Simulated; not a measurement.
# Preparing ZnO (P6_3mc) as a host crystal

Aim: the runs on the perfect crystal ZnO (P6_3mc) that a defect calculation needs first.

Program: the unnamed code. Level of theory: plane-wave PAW DFT, HSE06; relaxation of the host's cell and atoms, in the first sound run; inputs show where later runs differ. Results are calculated unless marked as measured.

### Step 1. The structure

The structure is hexagonal, space group P6_3mc (No. 186). The conventional cell has a = 3.237 Å, b = 3.237 Å, c = 5.222 Å, α = 90.00°, β = 90.00°, γ = 120.00°. Zn has 4 O at 1.97 to 1.98 Å nearest. Nearest to O lie 4 Zn at 1.97 to 1.98 Å. Farther neighbours and most contacts between anions are not listed.

### Step 2. Host cell relaxation

Cell and atoms are relaxed together, until forces and stress fall under their thresholds.

Input file cell/input.yaml:

```yaml
crystal:
  lattice:
    - [3.237351, 0.0, 0.0]
    - [-1.6186755, 2.8036282, 0.0]
    - [0.0, 0.0, 5.2220613]
  atoms:
    - { symbol: Zn, position: [0.66666667, 0.33333333, 0.5005917] }
    - { symbol: Zn, position: [0.33333333, 0.66666667, 0.0005917] }
    - { symbol: O, position: [0.66666667, 0.33333333, 0.8797183] }
    - { symbol: O, position: [0.33333333, 0.66666667, 0.3797183] }
basis:
  ecutwfc: 420
  xc_grid: 2
hamiltonian:
  xc: hse06
kpoints:
  mp_grid: { grid: [7, 7, 4] }
scf:
  occupations: { method: fixed }
  max_iter: 100
relax:
  f_tol: 0.005
  max_steps: 60
  cell: {}
output:
  forces: true
  stress: true
checkpoint:
  write: "../cell.run"
  compress: false
  write_wavefunctions: false
  write_every: 100000
```

Command:

```sh
$ dft run input.yaml --threads 10 --pin off --max-ram 65945MiB --backend cpu --events-out ev --progress --plain --runs-dir out
```

Numbers of over 12 decimals in the logs are rounded to 6 here.

What it wrote:

```text
[... repeated set-up lines and file paths are left out, and long positions are rounded to six places ...]
Engine: dft, x86_64-unknown-linux-gnu
Pseudopotentials: kind: paw
Pseudopotential: Zn, paw, valence charge 12, recommended cutoff 420 eV (normal), Zn.paw
Pseudopotential: O, paw, valence charge 6, recommended cutoff 420 eV (normal), O.paw
Functional definition: HSE06
  parameter a = 0.25
  parameter omega = 0.11/bohr
  exchange = pbe_x - a*pbe_x_sr(omega) + a*exact_x_sr(omega)
  correlation = pbe_c
davidson cushion auto → on  (no smearing: the cushion is to keep the highest requested band from converging to the state above it; pin scf.eigensolver.cushion to override)
Crystal: 4 atoms, lattice volume = 47.397 Å³
Basis set: ecut = 420 eV, 941 PW (Γ), exchange–correlation on 48×48×72 points (8 copies of the dense FFT grid, shifted against one another)
Bands: 22, of which v1, the nominal top of the filled ones, is band 18 counted from 1 (17 counted from 0)
Symmetry: 12 space group operations
Space group: P63mc (ITA 186), of the structure as read, at distance tolerance 3.6e-5 Å
k-points: 24 of 196 (time reversal used)
Non-local potential: Zn, projectors of the file, l = 0: 2, l = 1: 2, l = 2: 3, l = 3: 1
Non-local potential: O, projectors of the file, l = 0: 2, l = 1: 2, l = 2: 1
PAW form: soft (Blöchl's): semilocal exchange-correlation on the pseudo side does not see the compensation charge
PAW frozen core: Zn, regenerated for the run's functional, and the local potential with it (the file was generated under x = pbe(κ = 0.804, μ = 0.219515), c = pbe(β = 0.066725))
PAW frozen core: O, regenerated for the run's functional, and the local potential with it (the file was generated under x = pbe(κ = 0.804, μ = 0.219515), c = pbe(β = 0.066725))
PAW one-centre angular grid: Zn, 590 points (default); XC on 64 Gauss nodes
PAW one-centre angular grid: O, 110 points (default); XC on 96 Gauss nodes
Initial density: superposition of atomic densities (neutral atoms: chi_scale 0, normalization atom), corrected by the library's trained network
Initial wavefunctions: pseudopotential atomic-orbital guess
Functional: x = pbe(κ = 0.804, μ = 0.219515), c = pbe(β = 0.066725), warm-up for x = pbe(κ = 0.804, μ = 0.219515) + 0.25 (exact − pbe) at short range (hse, ω = 0.207870 Å⁻¹), c = pbe(β = 0.066725); [...]
SCF iter   1: F=—  HF=-7773.671576 eV  |F-HF|=—  |Δ(HF+E_count)|=         —  Δρ=2.27e-3  dr2=1.29e-3  ethr=1.77e-3  ⟨swp⟩=8.5  Hψ=2608  notcnv=0
preconditioner: auto → none  [insulator: Δε(μ)=0.822 eV  Ē_g=12.758 eV  n_scr=22 (ndim 8)  ℏωp=32.4 eV  f_vac=0.034]
SCF iter   2: F=—  HF=-7773.671977 eV  |F-HF|=—  |Δ(HF+E_count)|=   4.01e-4  Δρ=1.36e-3  dr2=4.90e-4  ethr=3.58e-6  ⟨swp⟩=4.2  Hψ=2173  notcnv=0  defer=1
iter 3 solved again at ethr=3.57e-8 eV; its pass at ethr=1.36e-6 eV (dr2=1.29e-5 eV) is discarded
SCF iter   3: F=—  HF=-7773.671774 eV  |F-HF|=—  |Δ(HF+E_count)|=   2.03e-4  Δρ=2.96e-4  dr2=1.30e-5  ethr=3.57e-8  ⟨swp⟩=2.5  Hψ=2837  notcnv=0
SCF iter   4: F=—  HF=-7773.671826 eV  |F-HF|=—  |Δ(HF+E_count)|=   5.20e-5  Δρ=1.52e-4  dr2=3.31e-6  ethr=3.57e-8  ⟨swp⟩=3.0  Hψ=1459  notcnv=0
SCF iter   5: F=—  HF=-7773.671846 eV  |F-HF|=—  |Δ(HF+E_count)|=   1.94e-5  Δρ=1.63e-5  dr2=8.24e-8  ethr=9.18e-9  ⟨swp⟩=4.0  Hψ=1718  notcnv=0
SCF iter   6: F=—  HF=-7773.671846 eV  |F-HF|=—  |Δ(HF+E_count)|=   2.94e-9  Δρ=6.50e-6  dr2=7.99e-9  ethr=2.29e-10  ⟨swp⟩=3.1  Hψ=1630  notcnv=0
SCF iter   7: F=—  HF=-7773.671846 eV  |F-HF|=—  |Δ(HF+E_count)|=   4.82e-8  Δρ=1.07e-6  dr2=3.03e-10  ethr=2.22e-11  ⟨swp⟩=4.0  Hψ=1720  notcnv=0
SCF iter   8: F=-7773.671846 eV  HF=-7773.671846 eV  |F-HF|=3.64e-12  |Δ(HF+E_count)|=  2.66e-10  Δρ=2.76e-7  dr2=1.71e-11  ethr=1.00e-12  ⟨swp⟩=3.7  Hψ=1479  notcnv=0
SCF 1 converged in 8 iterations: F = -7773.671846 eV  dr2 = 1.71e-11
  greatest PAW one-centre occupation: 0.987 electrons in one spin orbital (limit 2), on the Zn atom at site 0 (counted from 0), in its partial waves of l = 2
Initial density: handed on by an earlier stage of this run
Initial wavefunctions: those handed on with the density
Functional: x = pbe(κ = 0.804, μ = 0.219515) + 0.25 (exact − pbe) at short range (hse, ω = 0.207870 Å⁻¹), c = pbe(β = 0.066725); HSE06 as pw.x's `hse` composes it (authors' and Libxc's form: `xc: wpbeh`)
Exchange kernel: α = 0.2500, screened, ω = 0.2079 Å⁻¹, Wigner–Seitz truncation, v(0) = 1046.2653 eV·Å³, q-mesh 7×7×4, nearest image of the exchange supercell L = 20.89 Å, pair-density grid 18×18×30, without the augmentation charges, whose exchange is taken in [...]
Frozen-core exchange: fock
iter 1 solved again at ethr=3.86e-4 eV; its pass at ethr=1.00e-1 eV (dr2=1.39e-1 eV) is discarded
SCF iter   1: F=—  HF=-7773.456233 eV  |F-HF|=—  |Δ(HF+E_count)|=         —  Δρ=2.65e-2  dr2=1.82e-1  ethr=3.86e-4  ⟨swp⟩=4.0  Hψ=2715  notcnv=0
SCF iter   2: F=—  HF=-7773.399054 eV  |F-HF|=—  |Δ(HF+E_count)|=   5.72e-2  Δρ=4.65e-3  dr2=7.16e-3  ethr=3.86e-4  ⟨swp⟩=4.0  Hψ=1647  notcnv=0
SCF iter   3: F=—  HF=-7773.414936 eV  |F-HF|=—  |Δ(HF+E_count)|=   1.59e-2  Δρ=5.91e-3  dr2=8.12e-3  ethr=1.26e-5  ⟨swp⟩=4.0  Hψ=2054  notcnv=0
SCF iter   4: F=—  HF=-7773.413594 eV  |F-HF|=—  |Δ(HF+E_count)|=   1.34e-3  Δρ=2.40e-3  dr2=1.75e-3  ethr=1.26e-5  ⟨swp⟩=2.0  Hψ=1176  notcnv=0
SCF iter   5: F=—  HF=-7773.413566 eV  |F-HF|=—  |Δ(HF+E_count)|=   2.75e-5  Δρ=7.43e-4  dr2=2.84e-4  ethr=3.07e-6  ⟨swp⟩=3.0  Hψ=1461  notcnv=0
SCF iter   6: F=—  HF=-7773.414831 eV  |F-HF|=—  |Δ(HF+E_count)|=   1.26e-3  Δρ=6.97e-4  dr2=1.31e-4  ethr=4.88e-7  ⟨swp⟩=4.0  Hψ=2020  notcnv=0
SCF iter   7: F=-7773.414749 eV  HF=-7773.414751 eV  |F-HF|=1.49e-6  |Δ(HF+E_count)|=   7.99e-5  Δρ=6.29e-5  dr2=4.25e-6  ethr=3.54e-7  ⟨swp⟩=3.5  Hψ=1604  notcnv=0
SCF 2 stopped early in 7 iterations: F = -7773.414749 eV  dr2 = 4.25e-6
  Residual-converged pass: ⟨swp⟩=3.8  Hψ=1537  notcnv=0  max |occ|·‖R‖ = 6.7e-6 eV (tolerance 6.7e-6 eV)  dr2=4.24e-6  dr2_onsite=4.39e-7  max |Δocc| = 0.0e0
hybrid outer 1: dexx = +2.468e-2 eV, tail = 9.51e-5 eV
SCF iter   1: F=—  HF=-7773.413461 eV  |F-HF|=—  |Δ(HF+E_count)|=         —  Δρ=1.12e-4  dr2=5.16e-6  ethr=1.32e-6  ⟨swp⟩=3.1  Hψ=1252  notcnv=0
SCF iter   2: F=—  HF=-7773.413463 eV  |F-HF|=—  |Δ(HF+E_count)|=   1.97e-6  Δρ=2.25e-5  dr2=3.34e-7  ethr=1.35e-8  ⟨swp⟩=4.0  Hψ=2006  notcnv=0
SCF iter   3: F=—  HF=-7773.413465 eV  |F-HF|=—  |Δ(HF+E_count)|=   1.45e-6  Δρ=1.67e-5  dr2=1.09e-7  ethr=4.75e-10  ⟨swp⟩=4.2  Hψ=1773  notcnv=0  defer=2
SCF iter   4: F=—  HF=-7773.413465 eV  |F-HF|=—  |Δ(HF+E_count)|=   2.34e-8  Δρ=3.36e-6  dr2=7.35e-9  ethr=2.74e-10  ⟨swp⟩=3.0  Hψ=1428  notcnv=0
[...]
SCF iter   2: F=—  HF=-7773.413464 eV  |F-HF|=—  |Δ(HF+E_count)|=   1.15e-9  Δρ=9.98e-7  dr2=2.74e-10  ethr=7.36e-12  ⟨swp⟩=3.3  Hψ=1642  notcnv=0
SCF iter   3: F=—  HF=-7773.413464 eV  |F-HF|=—  |Δ(HF+E_count)|=  3.97e-10  Δρ=4.66e-7  dr2=5.45e-11  ethr=1.00e-12  ⟨swp⟩=4.5  Hψ=1489  notcnv=0
SCF iter   4: F=-7773.413464 eV  HF=-7773.413464 eV  |F-HF|=1.82e-12  |Δ(HF+E_count)|=  1.27e-11  Δρ=3.83e-8  dr2=1.07e-12  ethr=1.00e-12  ⟨swp⟩=2.0  Hψ=1176  notcnv=0
SCF 4 converged in 4 iterations: F = -7773.413464 eV  dr2 = 1.07e-12
  Residual-converged pass: ⟨swp⟩=3.3  Hψ=1527  notcnv=0  max |occ|·‖R‖ = 1.3e-7 eV (tolerance 1.3e-7 eV)  dr2=2.07e-12  dr2_onsite=1.58e-12  max |Δocc| = 0.0e0
hybrid outer 3: dexx = +4.815e-10 eV, tail = 1.16e-11 eV, Δε = 1.04e-4 eV (about 3.34e-6 eV left of the loop's levels), ΔF = 3.40e-5 eV/Å (tail 9.90e-6)
relax step   1: F+E_penalty+E_count = -7773.41346446 eV  Δ(F+E_penalty+E_count) = +0.000e0 eV  max|allowed force component| = 1.463e-2 eV/Å  Δτ_max = 0.0000 Å  P = +1.157 GPa  Ω = 47.397 Å³  (25 SCF iters, accepted)
[... the SCF cycles and remarks between the steps are left out from here to the last step ...]
relax step   2: F+E_penalty+E_count = -7773.41384311 eV  Δ(F+E_penalty+E_count) = -3.786e-4 eV  max|allowed force component| = 1.507e-2 eV/Å  Δτ_max = 0.0010 Å  P = +0.532 GPa  Ω = 47.589 Å³  energy of the carried Pulay correction = -7.472e-4 eV  (15 SCF iters, accepted)
relax step   3: F+E_penalty+E_count = -7773.41353374 eV  Δ(F+E_penalty+E_count) = +3.094e-4 eV  max|allowed force component| = 1.052e-2 eV/Å  Δτ_max = 0.0014 Å  P = -0.012 GPa  Ω = 47.759 Å³  energy of the carried Pulay correction = -1.407e-3 eV  (15 SCF iters, accepted)
relax step   4: F+E_penalty+E_count = -7773.41356954 eV  Δ(F+E_penalty+E_count) = -3.580e-5 eV  max|allowed force component| = 2.325e-4 eV/Å  Δτ_max = 0.0011 Å  P = -0.001 GPa  Ω = 47.755 Å³  energy of the carried Pulay correction = -1.392e-3 eV  (15 SCF iters, accepted)
relax step   5: F+E_penalty+E_count = -7773.41520948 eV  Δ(F+E_penalty+E_count) = -1.640e-3 eV  max|allowed force component| = 4.532e-5 eV/Å  Δτ_max = 0.0000 Å  P = +0.041 GPa  Ω = 47.755 Å³  stress off target by 5.19e-2 GPa  SCF on the basis re-selected at this cell (its energy is not comparable with the rows above)  (9 SCF iters)
relax step   6: F+E_penalty+E_count = -7773.41516230 eV  Δ(F+E_penalty+E_count) = +4.718e-5 eV  max|allowed force component| = 1.380e-4 eV/Å  Δτ_max = 0.0002 Å  P = +0.000 GPa  Ω = 47.768 Å³  energy of the carried Pulay correction = -4.970e-5 eV  (10 SCF iters, accepted)
iter 1 solved again at ethr=5.01e-12 eV; its pass at ethr=1.00e-1 eV (dr2=1.80e-9 eV) is discarded
SCF iter   1: F=—  HF=-7773.415215 eV  |F-HF|=—  |Δ(HF+E_count)|=         —  Δρ=3.00e-6  dr2=6.94e-10  ethr=5.01e-12  ⟨swp⟩=14.9  Hψ=3195  notcnv=0  reapply=4
SCF iter   2: F=—  HF=-7773.415215 eV  |F-HF|=—  |Δ(HF+E_count)|=  9.54e-10  Δρ=1.79e-6  dr2=5.30e-10  ethr=1.75e-12  ⟨swp⟩=3.4  Hψ=1672  notcnv=0
SCF iter   3: F=—  HF=-7773.415215 eV  |F-HF|=—  |Δ(HF+E_count)|=  4.17e-10  Δρ=6.91e-7  dr2=1.84e-10  ethr=1.30e-12  ⟨swp⟩=3.2  Hψ=1591  notcnv=0
SCF iter   4: F=—  HF=-7773.415215 eV  |F-HF|=—  |Δ(HF+E_count)|=  2.91e-11  Δρ=1.23e-7  dr2=4.06e-11  ethr=1.00e-12  ⟨swp⟩=3.0  Hψ=1260  notcnv=0
SCF iter   5: F=-7773.415215 eV  HF=-7773.415215 eV  |F-HF|=9.09e-13  |Δ(HF+E_count)|=   4.05e-9  Δρ=1.56e-7  dr2=4.04e-12  ethr=1.00e-12  ⟨swp⟩=10.5  Hψ=1670  notcnv=0
SCF 18 converged in 5 iterations: F = -7773.415215 eV  dr2 = 4.04e-12
  Residual-converged pass: ⟨swp⟩=3.0  Hψ=1425  notcnv=0  max |occ|·‖R‖ = 1.1e-7 eV (tolerance 1.3e-7 eV)  dr2=4.23e-12  dr2_onsite=5.28e-12  max |Δocc| = 0.0e0
hybrid outer 1: dexx = +1.837e-8 eV, tail = 9.57e-11 eV
SCF iter   1: F=—  HF=-7773.415215 eV  |F-HF|=—  |Δ(HF+E_count)|=         —  Δρ=1.29e-7  dr2=2.04e-12  ethr=1.33e-12  ⟨swp⟩=10.4  Hψ=1645  notcnv=0
SCF iter   2: F=-7773.415215 eV  HF=-7773.415215 eV  |F-HF|=1.82e-12  |Δ(HF+E_count)|=  5.46e-12  Δρ=3.31e-8  dr2=2.25e-13  ethr=1.00e-12  ⟨swp⟩=2.0  Hψ=1176  notcnv=0
SCF 19 converged in 2 iterations: F = -7773.415215 eV  dr2 = 2.25e-13
  Residual-converged pass: ⟨swp⟩=3.0  Hψ=1381  notcnv=0  max |occ|·‖R‖ = 1.1e-7 eV (tolerance 1.3e-7 eV)  dr2=2.40e-13  dr2_onsite=1.13e-13  max |Δocc| = 0.0e0
hybrid outer 2: dexx = +1.165e-12 eV, tail = 7.65e-13 eV, Δε = 2.79e-6 eV (about 2.82e-7 eV left of the loop's levels), ΔF = 8.47e-7 eV/Å (tail 1.77e-5)
relax step   7: F+E_penalty+E_count = -7773.41521490 eV  Δ(F+E_penalty+E_count) = -5.260e-5 eV  max|allowed force component| = 7.416e-5 eV/Å  Δτ_max = 0.0000 Å  P = +0.001 GPa  Ω = 47.768 Å³  stress off target by 2.63e-3 GPa  SCF on the basis re-selected at this cell (its energy is not comparable with the rows above)  (7 SCF iters)
basis re-selected at this cell: Δ(F+E_penalty+E_count) = -5.260e-5 eV, ΔP = +0.001 GPa vs the last step (what re-selecting the basis moved, of the pressure what is left beyond the Pulay correction that the steps carried, after the strain that the cell walked [...]
hybrid SCF converged: 2 outer / 7 inner (+0 warm-up), last move |dexx| = 1.17e-12 eV, tail = 7.65e-13 eV
Stability not checked: this state was not tested for a lower state beside it, because the functional holds exact exchange (a hybrid, or Hartree-Fock), whose exchange loop this test does not read (fock_operator; see scf.lower_state_search)
Free energy (F): -7773.415215 eV
Harris-Foulkes:  -7773.415215 eV  (|F-HF|=1.82e-12)
Internal energy: -7773.415215 eV  (E = F + TS)
E sigma→0 (E₀):  -7773.415215 eV
Fermi energy:    5.887498 eV
--- Per-component energies (eV) ---
  E_band       = -9.702591
  E_kinetic    = 612.962067
  E_local      = -4029.543012  (includes V_loc(G=0)·N_el)
  E_nonlocal   = 1341.641595
  E_hartree    = 1666.833297
  E_xc         = -333.937525
  E_vxc        = -230.564555  (∫ρ·V_xc dr)
  E_exx        = -122.701704  (= α·E_x^exact, valence–valence)
  E_paw        = -3950.724681  (= ΣΔE_a)
  E_vpaw       = -792.466034  (= ΣTr[D̂ρ^β])
  E_aug_tail   = 0.004182  (compensation charges beyond the density's cutoff)
  E_ewald      = -2959.177447
  E_core_change = 1.228014  (= ΣΔE_core)
  E_smearing   = -0.000000  (= −TS)
  E_closure    = 0.000000  (closes the sum)
  Σ components = -7773.415215   (vs F -7773.415215, Δ=-9.09e-13)
--- Forces (eV/Å), atoms counted from 1 ---
  atom   1  Zn     0.00000000     0.00000000     0.00008250
  atom   2  Zn     0.00000000    -0.00000000     0.00008250
  atom   3  O      0.00000000    -0.00000000    -0.00006583
  atom   4  O      0.00000000     0.00000000    -0.00006583
  max |Σ_I F_I| component: 3.33e-5 eV/Å
--- Stress (GPa, compression-positive) ---
        0.002634       0.000000      -0.000000
        0.000000       0.002634      -0.000000
       -0.000000      -0.000000      -0.001843
  P = ⅓ Tr σ = 0.0011 GPa (0.011 kbar)
--- Band table (eV; the first three rows and the last of 24) ---
  k-point 0: bands = ["-13.5386", "-12.7950", "-0.7890", "-0.7890", [... 12 left out ...] "5.8875", "5.8875", "8.3966", "13.1113"]
  k-point 1: bands = ["-13.4341", "-12.9083", "-0.7883", "-0.7733", [... 12 left out ...] "5.7668", "5.7668", "9.4415", "12.5475"]
  [... further k-points left out ...]
  guard bands above this table: 2 of the run's 22 bands. The solve was not asked for them (output.publish_guard_bands: true or output.eigenvalues: true publishes all)
--- Relaxed structure (5 steps of the walk, 5 accepted, 2 SCFs on fresh bases) ---
  F+E_penalty+E_count = -7773.41521490 eV   max|allowed force component| = 7.416e-5 eV/Å   (the final SCF, on the basis selected at the relaxed cell)
  cell:  # Å, volume = 47.7679 Å³
    - [3.250042, 0.0, 0]
    - [-1.625021, 2.814619, 0]
    - [0, 0, 5.221884]
  atoms:
    - { symbol: Zn, position: [0.666667, 0.333333, 0.499893] }
    - { symbol: Zn, position: [0.333333, 0.666667, -0.000107] }
    - { symbol: O, position: [0.666667, 0.333333, 0.880417] }
    - { symbol: O, position: [0.333333, 0.666667, 0.380417] }
```

Run time: 61 s. Hardware: 10 threads of AMD EPYC 7R13 (Zen 3), shared host; peak memory 1.8 GiB; 8.4 min of CPU time.

Step by step:

```csv
step,energy less that of the first step (eV),largest force component (eV/Å),pressure (GPa),volume (Å³)
1,0.0000,0.0146,1.16,47.40
2,-0.0004,0.0151,0.53,47.59
3,-0.0001,0.0105,-0.01,47.76
4,-0.0001,0.0002,0.00,47.75
5,-0.0017,0.0000,0.04,47.75
6,-0.0017,0.0001,0.00,47.77
7*,-0.0018,0.0001,0.00,47.77
```

Relaxation steps marked * repeat the geometry before them on a plane-wave basis chosen anew for their cell, so energy and pressure can jump there. The log counts 2 steps on a newly chosen plane-wave basis, not all of them marked here; energy and pressure can jump at such steps.

The run keeps the 12 symmetry operations that it works with, so distortions that break them were not tested.

```csv
"conventional cell, symmetrised",before,after,change
a (Å),3.237,3.250,+0.4 %
b (Å),3.237,3.250,+0.4 %
c (Å),5.222,5.222,-0.0 %
volume (Å³/atom),11.85,11.94,+0.8 %
```

The relaxed structure:

```xyz
4
Lattice="3.2500 0.0000 0.0000 -1.6250 2.8146 0.0000 0.0000 0.0000 5.2219" Properties=species:S:1:pos:R:3 pbc="T T T"
Zn    1.6250    0.9382    2.6104
Zn    0.0000    1.8764   -0.0006
O     1.6250    0.9382    4.5974
O     0.0000    1.8764    1.9865
```

This step gave:

```yaml
pressure: 0.001142 GPa
```

The relaxation ends with a largest force component of 7.4e-5 eV/Å and a pressure of 0.00 GPa.

[end of part 1 of 5]

[Logs are printed without paths, hosts, clocks, repeated set-up lines and the standing remarks that a program may print on its own settings, such as how far it seeks lower states.]

[Hosts, paths, dates, database ids (printed as entryN), source tags and the programs' standing remarks are cut or masked in the printed files.]

[Runs of the host that timed out are not shown.]

[For some hosts the program warned that the k-mesh of the response run may be too coarse for force constants and the static dielectric constant; such warnings are not always shown.]

[The program warned that the k-mesh of a response run behind this text may be too coarse: force constants, and the static dielectric constant and all else formed from them, are not shown converged.]
